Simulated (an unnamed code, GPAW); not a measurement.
# NaHgF3 (model structure): convergence and level of theory in optics

Settings are changed, step by step, from a base run on NaHgF3 (model structure). The cell was made here by substitution or stacking, whether or not such a phase is known. It was built so: All Cd replaced by Hg and K replaced by Na in the Pm-3m structure of KCdF3. The cell is first relaxed with the unnamed code.

Main program and level: GPAW 26.7.0; DFT, PBE, plane-wave PAW (GPAW data sets), scalar-relativistic, RPA, optical limit.

### 1. Starting point

It takes space group Pm-3m (No. 221, cubic). Conventional cell: a = 4.009 Å, b = 4.009 Å, c = 4.009 Å, α = 90.00°, β = 90.00°, γ = 90.00°. Nearest to Hg lie 6 F at 2.00 Å. Nearest to Na lie 12 F at 2.83 Å. Nearest to F lie 2 Hg at 2.00 Å and 4 Na at 2.83 Å. All Cd replaced by Hg and K replaced by Na in the Pm-3m structure of KCdF3. Farther neighbours and most contacts between anions are not listed.

### 2. Relaxation

Spectra hang on bond lengths, so the cell is first brought to its minimum.

This step: DFT, PBE, plane-wave PAW, default files, scalar-relativistic, relaxation (unnamed code).

The input, input.yaml:

```yaml
crystal:
  lattice:
    - [4.00901928, 0.0, 0.0]
    - [0.0, 4.00901928, 0.0]
    - [0.0, 0.0, 4.00901928]
  atoms:
    - { symbol: Hg, position: [0.5, 0.5, 0.5] }
    - { symbol: Na, position: [0.0, 0.0, 0.0] }
    - { symbol: F, position: [0.5, 0.5, 0.0] }
    - { symbol: F, position: [0.5, 0.0, 0.5] }
    - { symbol: F, position: [0.0, 0.5, 0.5] }
kpoints:
  mp_grid: { grid: [6, 6, 6] }
scf:
  occupations: { method: fermi_dirac, width: 0.05 }
hamiltonian:
  xc: pbe
output:
  forces: true
  stress: true
relax:
  f_tol: 0.02
  max_steps: 50
  cell: {}
```

Run with:

```sh
$ dft run input.yaml --threads 1 --pin off --max-ram 4096MiB --backend cpu --events-out ev --progress --plain --runs-dir out
```

Numbers of over 12 decimals in the logs are rounded to 6 here.

The log of the run:

```text
Engine: dft, x86_64-unknown-linux-gnu
Pseudopotentials: kind: paw
Pseudopotential: Hg, paw, valence charge 20, recommended cutoff 420 eV (normal), Hg.paw
Pseudopotential: Na, paw, valence charge 9, recommended cutoff 420 eV (normal), Na.paw
Pseudopotential: F, paw, valence charge 7, recommended cutoff 420 eV (normal), F.paw
Functional definition: PBE
  parameter kappa = 0.804
[...]
F+E_penalty+E_count = -17725.36028069 eV   max|allowed force component| = 1.934e-29 eV/Å   (the final SCF, on the basis selected at the relaxed cell)
  cell:  # Å, volume = 94.8557 Å³
    - [4.560591, 0, 0]
    - [0, 4.560591, 0]
    - [0, 0, 4.560591]
  atoms:
    - { symbol: Hg, position: [0.5, 0.5, 0.5] }
    - { symbol: Na, position: [0, 0, 0] }
    - { symbol: F, position: [0.5, 0.5, 0] }
    - { symbol: F, position: [0.5, 0, 0.5] }
    - { symbol: F, position: [0, 0.5, 0.5] }
[key lines of the parts left out:]
SCF converged after 7 iterations
Free energy (F): -17725.360281 eV
Fermi energy:    3.443167 eV
P = ⅓ Tr σ = 0.0146 GPa (0.146 kbar)
```

It took 16 s on 1 thread of Intel Xeon 6975P-C (Granite Rapids), shared host; peak memory 0.42 GiB.

Relaxation path:

| step | energy less that of the first step (eV) | largest force component (eV/Å) | pressure (GPa) | volume (Å³) |
| --- | --- | --- | --- | --- |
| 1 | 0.0000 | 0.0000 | 50.41 | 64.43 |
| 2 | -2.0843 | 0.0000 | 20.83 | 74.32 |
| 3 | -2.7267 | 0.0000 | 4.04 | 83.30 |
| 4 | -2.7539 | 0.0000 | 0.29 | 85.79 |
| 5 | -2.7536 | 0.0000 | 0.00 | 85.99 |
| 6* | -3.1488 | 0.0000 | 6.40 | 85.99 |
| 7 | -3.2576 | 0.0000 | 2.62 | 90.50 |
| 8 | -3.2713 | 0.0000 | 0.36 | 93.93 |
| 9 | -3.2686 | 0.0000 | 0.03 | 94.49 |
| 10* | -3.3098 | 0.0000 | 0.22 | 94.49 |
| 11 | -3.3091 | 0.0000 | 0.01 | 94.86 |
| 12* | -3.3100 | 0.0000 | 0.01 | 94.86 |

Relaxation steps marked * repeat the geometry before them on a plane-wave basis chosen anew for their cell, so energy and pressure can jump there.

Forces are held to the 48 operations that the run works with; a distortion that breaks them can't arise in this run.

| cell as run | before | after | change |
| --- | --- | --- | --- |
| a (Å) | 4.009 | 4.561 | +13.8 % |
| b (Å) | 4.009 | 4.561 | +13.8 % |
| c (Å) | 4.009 | 4.561 | +13.8 % |
| volume (Å³/atom) | 12.89 | 18.97 | +47.2 % |

The relaxed structure:

```
Hg Na F
1.0
     4.56059    0.00000    0.00000
     0.00000    4.56059    0.00000
     0.00000    0.00000    4.56059
Hg Na F
1 1 3
Direct
  0.50000 0.50000 0.50000
  0.00000 0.00000 0.00000
  0.50000 0.50000 0.00000
  0.50000 0.00000 0.50000
  0.00000 0.50000 0.50000
```

The relaxation ends with a pressure of 0.01 GPa.

### 3. Ground state

First the ground state: is it a metal or has it a gap?

This step: DFT, PBE, plane-wave PAW (GPAW data sets), scalar-relativistic, ground state (GPAW 26.7.0).

The input, gs.py:

```python
from ase import Atoms
from ase.dft.bandgap import bandgap
from gpaw import GPAW, PW, FermiDirac

atoms = Atoms(['Hg', 'Na', 'F', 'F', 'F'],
              cell=[[4.560591286900, 0.000000000000, 0.000000000000],
                    [0.000000000000, 4.560591286900, 0.000000000000],
                    [0.000000000000, 0.000000000000, 4.560591286900]],
              scaled_positions=[[0.500000000000, 0.500000000000, 0.500000000000],
                                [1.000000000000, 0.000000000000, 0.000000000000],
                                [0.500000000000, 0.500000000000, 0.000000000000],
                                [0.500000000000, 1.000000000000, 0.500000000000],
                                [0.000000000000, 0.500000000000, 0.500000000000]],
              pbc=[True, True, True])
atoms.calc = GPAW(mode=PW(400), xc='PBE', kpts={'size': (5, 5, 5), 'gamma': True},
                  occupations=FermiDirac(0.05), maxiter=150, txt='gs.txt')
print('energy (eV)', atoms.get_potential_energy())
print('Fermi level (eV)', atoms.calc.get_fermi_level())
print('valence electrons', atoms.calc.get_number_of_electrons())
print('gap (eV)', bandgap(atoms.calc, output=None)[0])
print('direct gap (eV)', bandgap(atoms.calc, direct=True, output=None)[0])
atoms.calc.write('gs.gpw')
```

Run with:

```sh
$ OMP_NUM_THREADS=1 python gs.py
```

The log of the run:

```text
__  _  _
 | _ |_)|_||  |
 |__||  | ||/\| - 26.7.0

Versions:
  Python: 3.12.14
  ASE:    3.29.0
  Numpy:  2.5.5
  Scipy:  1.18.1
  Libxc:  7.0.0

Input parameters:
  mode=PW(ecut=400.0),
  kpts=MonkhorstPack(size=(5, 5, 5), gamma=True),
  maxiter=150,
  occupations=Occupations(name='fermi-dirac', width=0.05, fixmagmom=False),
  xc=XC(name='PBE')

Diagonalizing LCAO Hamiltonian
Converting LCAO to pw mode
[...]
|         29 |        14.821 |     0.000 |
|         30 |        14.821 |     0.000 |

Gap: 0.740 eV
Transition (v -> c):
  (s=0, k=8, n=22, [0.40, 0.40, 0.20]) -> (s=0, k=0, n=23, [0.00, 0.00, 0.00])
Direct/indirect transitions are different
Direct gap: 2.911 eV
Transition at: (s=0, k=0, n=22, [0.00, 0.00, 0.00])

--- standard output ---
energy (eV) -13.095112
Fermi level (eV) 0.419669
valence electrons 46.0
gap (eV) 0.740163
direct gap (eV) 2.910728
[key lines of the parts left out:]
Converged in 9 steps
Free energy:     -13.095140
dipole moment: (-17.995083, -17.995083, -17.995083)  # |e|*Ang
```

Read-outs, printed or worked out from the files:

```
energy                 : -13.10 eV
Fermi energy           : 0.4197 eV
gap on the k-mesh      : 0.7402 eV
direct gap on the mesh : 2.911 eV
electrons              : 46
```

There is a gap, 0.74 eV on this mesh (points off the mesh can give less), so no carriers' term is needed.

### 4. Bands for the response

At the fixed density, many empty bands are solved on the mesh of the response, since the spectrum sums over them.

This step: DFT, PBE, plane-wave PAW (GPAW data sets), scalar-relativistic, bands at fixed density (GPAW 26.7.0).

The input, nscf.py:

```python
from ase.dft.bandgap import bandgap
from gpaw import GPAW, FermiDirac

calc = GPAW('gs.gpw').fixed_density(kpts={'size': (6, 6, 6), 'gamma': True}, nbands=61, convergence={'bands': 55},
                                    occupations=FermiDirac(0.001), txt='nscf.txt')
print('gap (eV)', bandgap(calc, output=None)[0])
print('direct gap (eV)', bandgap(calc, direct=True, output=None)[0])
print('top band over the Fermi level (eV)', min(calc.get_eigenvalues(kpt=k)[54] for k in range(len(calc.get_ibz_k_points()))) - calc.get_fermi_level())
calc.write('full.gpw', mode='all')
```

Run with:

```sh
$ OMP_NUM_THREADS=1 python nscf.py
```

The log of the run:

```text
Diagonalizing LCAO Hamiltonian
Converting LCAO to pw mode
convergence criteria:
- Maximum integral of absolute [eigenst]ate change: 4e-08 eV^2 / valence electron
maximum number of iterations: 150

SCF iterations
|iter     |      energy | eigst |  dens |
|iter:   1||             | +3.06 |       |
|iter:   2||             | +1.83 |       |
|iter:   3||             | +0.60 |       |
[...]
|iter:  14||             | -7.10 |       |
|iter:  15||             | -7.38 |       |
|iter:  16||             | -7.62c|       |
SCF steps: 16
  __  _  _
 | _ |_)|_||  |
 |__||  | ||/\| - 26.7.0

Versions:
  Python: 3.12.14
  ASE:    3.29.0
  Numpy:  2.5.5
  Scipy:  1.18.1
  Libxc:  7.0.0

Input parameters:
  mode=PW(ecut=400.0),
  convergence={'bands': 55},
  gpts=array([24, 24, 24]),
  kpts=MonkhorstPack(size=(6, 6, 6), gamma=True),
  maxiter=150,
  nbands=61,
  occupations=Occupations(name='fermi-dirac', width=0.001, fixmagmom=False),
  parallel={},
  xc=XC(name='PBE')

--- standard output ---
gap (eV) 0.487589
direct gap (eV) 2.910728
top band over the Fermi level (eV) 24.798843
```

Read-outs, printed or worked out from the files:

* gap on the k-mesh: 0.4876 eV

### 5. Dielectric function, RPA

Local fields let the induced charge screen the field inside the cell, which as a rule lowers ε, most along directions where the density is uneven.

This step: DFT, PBE, plane-wave PAW (GPAW data sets), scalar-relativistic, RPA, optical limit (GPAW 26.7.0).

The input, df.py:

```python
from gpaw.response.df import DielectricFunction

df = DielectricFunction('full.gpw', frequencies={'type': 'nonlinear', 'domega0': 0.03, 'omega2': 8},
                        ecut=50,
                        eta=0.15,
                        nbands=55,
                        txt='df.txt')
for direction in ['x']:
    df.get_dielectric_function(xc='RPA', direction=direction, filename=f'df_{direction}.csv')
```

Run with:

```sh
$ OMP_NUM_THREADS=1 python df.py
```

The log of the run:

```text
Using integrator: PointIntegrator
NonLinearFrequencyDescriptor(from 0.000 to 91.912 eV, 533 points)
Nonperiodic BCs:  [False False False]
Using integrator: PointIntegrator
NonLinearFrequencyDescriptor(from 0.000 to 91.912 eV, 533 points)
Nonperiodic BCs:  [False False False]

Calculating chi0 body with:
    Ground state adapter containing:
    Number of spins: 1
    Number of kpoints: 216
    Number of irreducible kpoints: 20
    Number of completely occupied states: 23
    Number of partially occupied states: 23

    Linear response parametrization:
    q_c: [0.0, 0.0, 0.0]
[...]
Calculating chi0 optical extensions with:
    Ground state adapter containing:
    Number of spins: 1
    Number of kpoints: 216
    Number of irreducible kpoints: 20
    Number of completely occupied states: 23
    Number of partially occupied states: 23

    Linear response parametrization:
    Number of frequency points: 533
    Planewave cutoff: 50.0
    Number of bands: 55
    Number of planewaves: 81
    Broadening (eta): 0.15
Integrating chi0 head and wings.

Symmetries of q_c:
    Direct symmetries (Uq -> q): 48
    Indirect symmetries (TUq -> q): 0
In total 48 allowed symmetries.

20 groups of equivalent kpoints. 90.740741% reduction.

Integral kind: spectral function wings
```

This step gave:

```
electronic dielectric constant ε∞, mean over x, y and z (by symmetry where fewer were run) : 2.638
```

The Im ε, E ∥ x has structure finer than the step of the table below, so its rows give means over 1 eV, whole bins alone (the curve runs from 0 to 24.7 eV). Peaks (eV: height): 4.0: 3.54, 4.7: 2.51, 8.2: 1.11, 11.7: 1.19.

Sum at mesh points, not converged in k; values under the direct gap are tails of Lorentzian lines. The Im ε, E ∥ x by photon energy; means over each step:

| photon energy (eV) | Im ε, E ∥ x |
| --- | --- |
| 1 | 0.0215 |
| 2 | 0.0746 |
| 3 | 0.831 |
| 4 | 2.50 |
| 5 | 1.72 |
| 6 | 0.934 |
| 7 | 0.711 |
| 8 | 0.977 |
| 9 | 0.804 |
| 10 | 0.972 |
| 11 | 0.829 |
| 12 | 1.02 |
| 13 | 1.02 |
| 14 | 0.866 |
| 15 | 0.563 |
| 16 | 0.653 |
| 17 | 0.599 |
| 18 | 0.476 |
| 19 | 0.502 |
| 20 | 0.522 |
| 21 | 0.501 |
| 22 | 0.409 |
| 23 | 0.416 |
| 24 | 0.391 |

### 6. Scissors of 2 eV

The gap is opened by hand; the transitions move up and the static response falls.

df.py, as its differences from that of step 5:

```diff
@@ -6,2 +6,3 @@
                         nbands=55,
+                        eshift=2,
                         txt='df.txt')
```

Run with:

```sh
$ OMP_NUM_THREADS=1 python df.py
```

The log of the run:

```text
Using integrator: PointIntegrator
NonLinearFrequencyDescriptor(from 0.000 to 91.912 eV, 533 points)
Nonperiodic BCs:  [False False False]
Using integrator: PointIntegrator
NonLinearFrequencyDescriptor(from 0.000 to 91.912 eV, 533 points)
Nonperiodic BCs:  [False False False]

Calculating chi0 body with:
    Ground state adapter containing:
    Number of spins: 1
    Number of kpoints: 216
    Number of irreducible kpoints: 20
    Number of completely occupied states: 23
    Number of partially occupied states: 23

    Linear response parametrization:
    q_c: [0.0, 0.0, 0.0]
[...]
Calculating chi0 optical extensions with:
    Ground state adapter containing:
    Number of spins: 1
    Number of kpoints: 216
    Number of irreducible kpoints: 20
    Number of completely occupied states: 23
    Number of partially occupied states: 23

    Linear response parametrization:
    Number of frequency points: 533
    Planewave cutoff: 50.0
    Number of bands: 55
    Number of planewaves: 81
    Broadening (eta): 0.15
Integrating chi0 head and wings.

Symmetries of q_c:
    Direct symmetries (Uq -> q): 48
    Indirect symmetries (TUq -> q): 0
In total 48 allowed symmetries.

20 groups of equivalent kpoints. 90.740741% reduction.

Integral kind: spectral function wings
```

Numbers from this step:

```
electronic dielectric constant ε∞, mean over x, y and z (by symmetry where fewer were run) : 2.242
```

The Im ε has structure finer than the step of the table below, so its rows give means over 0.5 eV, whole bins alone (the curve runs from 0 to 24.7 eV). Peaks (eV: height): base run 4.02: 3.54, 4.70: 2.51, 8.21: 1.11, 11.71: 1.19; scissors of 2 eV 6.02: 3.54, 6.71: 2.52, 10.24: 1.11, 13.69: 1.19.

The runs together. Im ε against photon energy; means over each step:

| photon energy (eV) | base run | scissors of 2 eV |
| --- | --- | --- |
| 0.5 | 0.00946 | 0.00298 |
| 1.0 | 0.0209 | 0.00619 |
| 1.5 | 0.0376 | 0.00990 |
| 2.0 | 0.0687 | 0.0145 |
| 2.5 | 0.162 | 0.0207 |
| 3.0 | 0.629 | 0.0299 |
| 3.5 | 1.95 | 0.0450 |
| 4.0 | 2.99 | 0.0748 |
| 4.5 | 2.14 | 0.168 |
| 5.0 | 1.63 | 0.638 |
| 5.5 | 1.18 | 1.96 |
| 6.0 | 0.953 | 2.99 |
| 6.5 | 0.727 | 2.15 |
| 7.0 | 0.703 | 1.64 |
| 7.5 | 0.871 | 1.18 |
| 8.0 | 1.02 | 0.954 |
| 8.5 | 0.773 | 0.728 |
| 9.0 | 0.838 | 0.706 |
| 9.5 | 0.904 | 0.874 |
| 10.0 | 0.952 | 1.02 |
| 10.5 | 0.982 | 0.777 |
| 11.0 | 0.764 | 0.841 |
| 11.5 | 1.01 | 0.908 |
| 12.0 | 0.991 | 0.956 |
| 12.5 | 0.994 | 0.984 |
| 13.0 | 0.970 | 0.767 |
| 13.5 | 1.08 | 1.01 |
| 14.0 | 0.880 | 0.995 |
| 14.5 | 0.629 | 0.995 |
| 15.0 | 0.575 | 0.975 |
| 15.5 | 0.497 | 1.08 |
| 16.0 | 0.680 | 0.884 |
| 16.5 | 0.712 | 0.631 |
| 17.0 | 0.574 | 0.578 |
| 17.5 | 0.571 | 0.501 |
| 18.0 | 0.466 | 0.682 |
| 18.5 | 0.421 | 0.713 |
| 19.0 | 0.504 | 0.579 |
| 19.5 | 0.542 | 0.575 |
| 20.0 | 0.481 | 0.470 |
| 20.5 | 0.605 | 0.425 |
| 21.0 | 0.495 | 0.508 |
| 21.5 | 0.398 | 0.545 |
| 22.0 | 0.405 | 0.486 |
| 22.5 | 0.450 | 0.608 |
| 23.0 | 0.417 | 0.498 |
| 23.5 | 0.373 | 0.402 |
| 24.0 | 0.395 | 0.408 |

ε∞ goes from 2.64 to 2.24.

### 7. Tetrahedron sum

Another way to do the sum over the zone.

df.py, as its differences from that of step 6:

```diff
@@ -6,3 +6,3 @@
                         nbands=55,
-                        eshift=2,
+                        integrationmode='tetrahedron integration',
                         txt='df.txt')
```

Run with:

```sh
$ OMP_NUM_THREADS=1 python df.py
```

The log of the run:

```text
Using integrator: TetrahedronIntegrator
NonLinearFrequencyDescriptor(from 0.000 to 91.912 eV, 533 points)
Nonperiodic BCs:  [False False False]
Using integrator: TetrahedronIntegrator
NonLinearFrequencyDescriptor(from 0.000 to 91.912 eV, 533 points)
Nonperiodic BCs:  [False False False]

Calculating chi0 body with:
    Ground state adapter containing:
    Number of spins: 1
    Number of kpoints: 216
    Number of irreducible kpoints: 20
    Number of completely occupied states: 23
    Number of partially occupied states: 23

    Linear response parametrization:
[...]
20 groups of equivalent kpoints. 90.740741% reduction.

Calculating chi0 optical extensions with:
    Ground state adapter containing:
    Number of spins: 1
    Number of kpoints: 216
    Number of irreducible kpoints: 20
    Number of completely occupied states: 23
    Number of partially occupied states: 23

    Linear response parametrization:
    Number of frequency points: 533
    Planewave cutoff: 50.0
    Number of bands: 55
    Number of planewaves: 81
    Broadening (eta): 0.15
Integrating chi0 head and wings.

Symmetries of q_c:
    Direct symmetries (Uq -> q): 48
    Indirect symmetries (TUq -> q): 0
In total 48 allowed symmetries.

20 groups of equivalent kpoints. 90.740741% reduction.
```

This step gave:

| Item | Value |
| --- | --- |
| electronic dielectric constant ε∞, mean over x, y and z (by symmetry where fewer were run) | 2.628 |

The tetrahedron sum gives smoother curves; where it departs from the point sum, at least one of the two isn't converged on this mesh.

[end of part 1 of 2]

[Machine, clock and banner lines and Python warnings are left out of the logs.]

[Logs are printed without paths, hosts, clocks, repeated set-up lines and the standing remarks that a program may print on its own settings, such as how far it seeks lower states.]

[Hosts, paths, dates, database ids (printed as entryN), source tags and the programs' standing remarks are cut or masked in the printed files.]
